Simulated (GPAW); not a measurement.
# CsPbCl3: what the settings do to the optical spectrum

How far do the settings move the optical read-outs of CsPbCl3?

Calculated with GPAW 26.7.0; DFT, PBE, plane-wave PAW (GPAW data sets), scalar-relativistic, RPA, optical limit.

### 1. The starting structure

The structure is cubic, space group Pm-3m (No. 221). The conventional cell has a = 5.605 Å, b = 5.605 Å, c = 5.605 Å, α = 90.00°, β = 90.00°, γ = 90.00°. Pb has 6 Cl at 2.80 Å nearest. Nearest to Cs lie 12 Cl at 3.96 Å. Cl has 2 Pb at 2.80 Å and 4 Cs at 3.96 Å nearest. Farther neighbours and most contacts between anions are not listed.

As a file:

```cif
data_structure
_symmetry_space_group_name_H-M 'P 1'
_symmetry_Int_Tables_number 1
_cell_length_a 5.6050
_cell_length_b 5.6050
_cell_length_c 5.6050
_cell_angle_alpha 90.000
_cell_angle_beta 90.000
_cell_angle_gamma 90.000
_cell_volume 176.09
loop_
_atom_site_label
_atom_site_type_symbol
_atom_site_fract_x
_atom_site_fract_y
_atom_site_fract_z
_atom_site_occupancy
Pb1 Pb 0.50000 0.50000 0.50000 1
Cs2 Cs 0.00000 0.00000 0.00000 1
Cl3 Cl 0.50000 0.00000 0.50000 1
Cl4 Cl 0.00000 0.50000 0.50000 1
Cl5 Cl 0.50000 0.50000 0.00000 1
```

### 2. Ground state

The self-consistent density comes first; it also tells whether there is a gap, which decides the occupations and the need for a Drude term.

This step: DFT, PBE, plane-wave PAW (GPAW data sets), scalar-relativistic, ground state (GPAW 26.7.0).

The input, gs.py:

```python
from ase import Atoms
from ase.dft.bandgap import bandgap
from gpaw import GPAW, PW, FermiDirac

atoms = Atoms(['Pb', 'Cs', 'Cl', 'Cl', 'Cl'],
              cell=[[5.605000000000, 0.000000000000, 0.000000000000],
                    [0.000000000000, 5.605000000000, 0.000000000000],
                    [0.000000000000, 0.000000000000, 5.605000000000]],
              scaled_positions=[[0.500000000000, 0.500000000000, 0.500000000000],
                                [0.000000000000, 0.000000000000, 0.000000000000],
                                [0.500000000000, 0.000000000000, 0.500000000000],
                                [0.000000000000, 0.500000000000, 0.500000000000],
                                [0.500000000000, 0.500000000000, 0.000000000000]],
              pbc=[True, True, True])
atoms.calc = GPAW(mode=PW(500), xc='PBE', kpts={'size': (4, 4, 4), 'gamma': True},
                  occupations=FermiDirac(0.05), maxiter=150, txt='gs.txt')
print('energy (eV)', atoms.get_potential_energy())
print('Fermi level (eV)', atoms.calc.get_fermi_level())
print('valence electrons', atoms.calc.get_number_of_electrons())
print('gap (eV)', bandgap(atoms.calc, output=None)[0])
print('direct gap (eV)', bandgap(atoms.calc, direct=True, output=None)[0])
atoms.calc.write('gs.gpw')
```

Launch:

```bash
$ OMP_NUM_THREADS=1 python gs.py
```

Numbers of over 12 decimals in the logs are rounded to 6 here.

Output:

```text
__  _  _
 | _ |_)|_||  |
 |__||  | ||/\| - 26.7.0

Versions:
  Python: 3.12.14
  ASE:    3.29.0
  Numpy:  2.5.5
  Scipy:  1.18.1
  Libxc:  7.0.0

Input parameters:
  mode=PW(ecut=500.0),
  kpts=MonkhorstPack(size=(4, 4, 4), gamma=True),
  maxiter=150,
  occupations=Occupations(name='fermi-dirac', width=0.05, fixmagmom=False),
  xc=XC(name='PBE')

Diagonalizing LCAO Hamiltonian
Converting LCAO to pw mode
[...]
|         14 |        -1.635 |     2.000 |
|         15 |        -1.635 |     2.000 |
[...]
|         24 |         9.213 |     0.000 |
|         25 |         9.213 |     0.000 |

Gap: 1.866 eV
Transition (v -> c):
  (s=0, k=9, n=21, [0.50, 0.50, 0.50]) -> (s=0, k=9, n=22, [0.50, 0.50, 0.50])
No difference between direct/indirect transitions

--- standard output ---
energy (eV) -17.589261
Fermi level (eV) 3.990753
valence electrons 44.0
gap (eV) 1.866316
direct gap (eV) 1.866316
[key lines of the parts left out:]
Converged in 9 steps
Free energy:     -17.589261
dipole moment: (-52.513979, -52.513979, -52.513979)  # |e|*Ang
```

The job ended after 17 s (1 thread of Arm Neoverse V2, shared host; peak memory 0.2 GiB).

This step gave:

* energy: -17.59 eV
* Fermi energy: 3.991 eV
* gap on the k-mesh: 1.866 eV
* direct gap on the mesh: 1.866 eV
* electrons: 44

There is a gap, 1.87 eV on this mesh (points off the mesh can give less), so no carriers' term is needed.

### 3. Bands for the response

At the fixed density, many empty bands are solved on the mesh of the response, since the spectrum sums over them.

This step: DFT, PBE, plane-wave PAW (GPAW data sets), scalar-relativistic, bands at fixed density (GPAW 26.7.0).

The input, nscf.py:

```python
from ase.dft.bandgap import bandgap
from gpaw import GPAW, FermiDirac

calc = GPAW('gs.gpw').fixed_density(kpts={'size': (6, 6, 6), 'gamma': True}, nbands=84, convergence={'bands': 78},
                                    occupations=FermiDirac(0.001), txt='nscf.txt')
print('gap (eV)', bandgap(calc, output=None)[0])
print('direct gap (eV)', bandgap(calc, direct=True, output=None)[0])
print('top band over the Fermi level (eV)', min(calc.get_eigenvalues(kpt=k)[77] for k in range(len(calc.get_ibz_k_points()))) - calc.get_fermi_level())
calc.write('full.gpw', mode='all')
```

Launch:

```bash
$ OMP_NUM_THREADS=1 python nscf.py
```

Output:

```text
Diagonalizing LCAO Hamiltonian
Converting LCAO to pw mode
convergence criteria:
- Maximum integral of absolute [eigenst]ate change: 4e-08 eV^2 / valence electron
maximum number of iterations: 150

SCF iterations
|iter     |      energy | eigst |  dens |
|iter:   1||             | +3.59 |       |
|iter:   2||             | +2.39 |       |
|iter:   3||             | +1.56 |       |
[...]
|iter:  22||             | -6.91 |       |
|iter:  23||             | -7.21 |       |
|iter:  24||             | -7.50c|       |
SCF steps: 24
  __  _  _
 | _ |_)|_||  |
 |__||  | ||/\| - 26.7.0

Versions:
  Python: 3.12.14
  ASE:    3.29.0
  Numpy:  2.5.5
  Scipy:  1.18.1
  Libxc:  7.0.0

Input parameters:
  mode=PW(ecut=500.0),
  convergence={'bands': 78},
  gpts=array([30, 30, 30]),
  kpts=MonkhorstPack(size=(6, 6, 6), gamma=True),
  maxiter=150,
  nbands=84,
  occupations=Occupations(name='fermi-dirac', width=0.001, fixmagmom=False),
  parallel={},
  xc=XC(name='PBE')

--- standard output ---
gap (eV) 1.866316
direct gap (eV) 1.866316
top band over the Fermi level (eV) 21.014343
```

It took 4 min on 1 thread; peak memory 0.34 GiB.

### 4. Dielectric function, RPA

Transitions between filled and empty bands, summed over the zone, give the optical response, so mesh, band count and broadening shape it.

The induced potential is part of this response.

This step: DFT, PBE, plane-wave PAW (GPAW data sets), scalar-relativistic, RPA, optical limit (GPAW 26.7.0).

The input, df.py:

```python
from gpaw.response.df import DielectricFunction

df = DielectricFunction('full.gpw', frequencies={'type': 'nonlinear', 'domega0': 0.03, 'omega2': 8},
                        ecut=60,
                        eta=0.15,
                        nbands=78,
                        txt='df.txt')
for direction in ['x']:
    df.get_dielectric_function(xc='RPA', direction=direction, filename=f'df_{direction}.csv')
```

Launch:

```bash
$ OMP_NUM_THREADS=1 python df.py
```

Output:

```text
Using integrator: PointIntegrator
NonLinearFrequencyDescriptor(from 0.000 to 45.857 eV, 454 points)
Nonperiodic BCs:  [False False False]
Using integrator: PointIntegrator
NonLinearFrequencyDescriptor(from 0.000 to 45.857 eV, 454 points)
Nonperiodic BCs:  [False False False]

Calculating chi0 body with:
    Ground state adapter containing:
    Number of spins: 1
    Number of kpoints: 216
    Number of irreducible kpoints: 20
    Number of completely occupied states: 22
    Number of partially occupied states: 22

    Linear response parametrization:
    q_c: [0.0, 0.0, 0.0]
[...]
Calculating chi0 optical extensions with:
    Ground state adapter containing:
    Number of spins: 1
    Number of kpoints: 216
    Number of irreducible kpoints: 20
    Number of completely occupied states: 22
    Number of partially occupied states: 22

    Linear response parametrization:
    Number of frequency points: 454
    Planewave cutoff: 60.0
    Number of bands: 78
    Number of planewaves: 179
    Broadening (eta): 0.15
Integrating chi0 head and wings.

Symmetries of q_c:
    Direct symmetries (Uq -> q): 48
    Indirect symmetries (TUq -> q): 0
In total 48 allowed symmetries.

20 groups of equivalent kpoints. 90.740741% reduction.

Integral kind: spectral function wings
```

Elapsed: 31 s, on 1 thread; peak memory 0.97 GiB.

Read-outs, printed or worked out from the files:

| Property | Result |
| --- | --- |
| electronic dielectric constant ε∞, mean over x, y and z (by symmetry where fewer were run) | 3.909 |
| main peak of Im epsilon, first axis | 3.623 eV |

The Im ε, E ∥ x has structure finer than the step of the table below, so its rows give means over 0.5 eV, whole bins alone (the curve runs from 0 to 21.0 eV). Peaks (eV: height): 2.43: 1.94, 3.06: 3.15, 3.64: 3.69, 4.42: 3.16, 8.03: 2.14, 11.25: 1.88, 15.54: 1.63.

Values under the direct gap are tails of Lorentzian lines. Table of Im ε, E ∥ x by photon energy; means over each step:

```
photon energy (eV)  Im ε, E ∥ x
               0.5       0.0266
               1.0       0.0680
               1.5        0.225
               2.0        0.677
               2.5         1.43
               3.0         2.35
               3.5         2.80
               4.0         2.47
               4.5         2.89
               5.0         2.76
               5.5         2.71
               6.0         2.35
               6.5         1.96
               7.0         1.96
               7.5         1.51
               8.0         2.03
               8.5         1.95
               9.0         1.62
               9.5         1.18
              10.0         1.03
              10.5         1.16
              11.0         1.56
              11.5         1.46
              12.0         1.20
              12.5         1.17
              13.0         1.30
              13.5         1.39
              14.0         1.15
              14.5         1.17
              15.0         1.29
              15.5         1.51
              16.0         1.11
              16.5        0.950
              17.0         1.04
              17.5        0.847
              18.0        0.811
              18.5        0.814
              19.0        0.690
              19.5        0.621
              20.0        0.583
              20.5        0.550
```

### 5. ALDA kernel

The adiabatic LDA kernel adds short-range exchange and correlation to the response; in crystals it binds no excitons.

This step: DFT, PBE, plane-wave PAW (GPAW data sets), scalar-relativistic, linear-response TDDFT with the ALDA kernel, optical limit (GPAW 26.7.0).

Edit df.py of step 4 so:

```diff
@@ -8,2 +8,2 @@
 for direction in ['x']:
-    df.get_dielectric_function(xc='RPA', direction=direction, filename=f'df_{direction}.csv')
+    df.get_dielectric_function(xc='ALDA', direction=direction, filename=f'df_{direction}.csv')
```

Launch:

```bash
$ OMP_NUM_THREADS=1 python df.py
```

Output:

```text
Using integrator: PointIntegrator
NonLinearFrequencyDescriptor(from 0.000 to 45.857 eV, 454 points)
Nonperiodic BCs:  [False False False]
Using integrator: PointIntegrator
NonLinearFrequencyDescriptor(from 0.000 to 45.857 eV, 454 points)
Nonperiodic BCs:  [False False False]

Calculating chi0 body with:
    Ground state adapter containing:
    Number of spins: 1
    Number of kpoints: 216
    Number of irreducible kpoints: 20
    Number of completely occupied states: 22
    Number of partially occupied states: 22

    Linear response parametrization:
    q_c: [0.0, 0.0, 0.0]
[...]
Calculating chi0 optical extensions with:
    Ground state adapter containing:
    Number of spins: 1
    Number of kpoints: 216
    Number of irreducible kpoints: 20
    Number of completely occupied states: 22
    Number of partially occupied states: 22

    Linear response parametrization:
    Number of frequency points: 454
    Planewave cutoff: 60.0
    Number of bands: 78
    Number of planewaves: 179
    Broadening (eta): 0.15
Integrating chi0 head and wings.

Symmetries of q_c:
    Direct symmetries (Uq -> q): 48
    Indirect symmetries (TUq -> q): 0
In total 48 allowed symmetries.

20 groups of equivalent kpoints. 90.740741% reduction.

Integral kind: spectral function wings
```

The job ended after 45 s (1 thread; peak memory 2.4 GiB).

This step gave:

* electronic dielectric constant ε∞, mean over x, y and z (by symmetry where fewer were run): 4.073
* main peak of Im epsilon, first axis: 3.616 eV

The Im ε has structure finer than the step of the table below, so its rows give means over 1 eV, whole bins alone (the curve runs from 0 to 21.0 eV). Peaks (eV: height): base run 2.4: 1.94, 3.1: 3.15, 3.6: 3.69, 4.4: 3.16, 8.0: 2.14, 11.3: 1.88, 15.5: 1.63; ALDA kernel 2.4: 2.04, 3.0: 3.33, 3.6: 3.87, 4.4: 3.32, 8.0: 2.47, 11.2: 2.10, 15.4: 1.81.

The runs together. The Im ε by photon energy; means over each step:

```
photon energy (eV)  base run  ALDA kernel
                 1    0.0771       0.0810
                 2     0.805        0.845
                 3      2.05         2.17
                 4      2.86         3.01
                 5      2.70         2.85
                 6      2.37         2.46
                 7      1.85         2.00
                 8      1.88         2.14
                 9      1.59         1.56
                10      1.06         1.11
                11      1.50         1.67
                12      1.21         1.39
                13      1.30         1.59
                14      1.20         1.34
                15      1.32         1.57
                16      1.18         1.15
                17     0.980        0.991
                18     0.811        0.794
                19     0.709        0.681
                20     0.579        0.604
```

ε∞ goes from 3.91 to 4.07 and the main peak stays at 3.62 eV, at about the same cost with the bands' step included (this step alone took 45 s, against 31 s).

### 6. Summary of results

* electronic dielectric constant ε∞, mean over x, y and z (by symmetry where fewer were run) (RPA): 3.91
* main peak of Im epsilon, first axis: 3.62 eV

What this shows: ε∞ moves in “ALDA kernel” (+4 %). On the mesh the gap is 1.87 eV and the least direct gap 1.87 eV. In the base spectrum excitons and phonon-assisted transitions are missing; PBE gaps are as a rule too small, which pulls the onset down and ε∞ up, while the missing spin-orbit coupling works the other way with such heavy atoms. Spin-orbit coupling is left out although heavy atoms are present. The sum runs over mesh points, so small or evenly spaced maxima can still be ripples of the mesh. The curves end at 21 eV, about where the summed bands run out.

[Machine, clock and banner lines and Python warnings are left out of the logs.]

[Logs are printed without paths, hosts, clocks, repeated set-up lines and the standing remarks that a program may print on its own settings, such as how far it seeks lower states.]

[Hosts, paths, dates, database ids (printed as entryN), source tags and the programs' standing remarks are cut or masked in the printed files.]
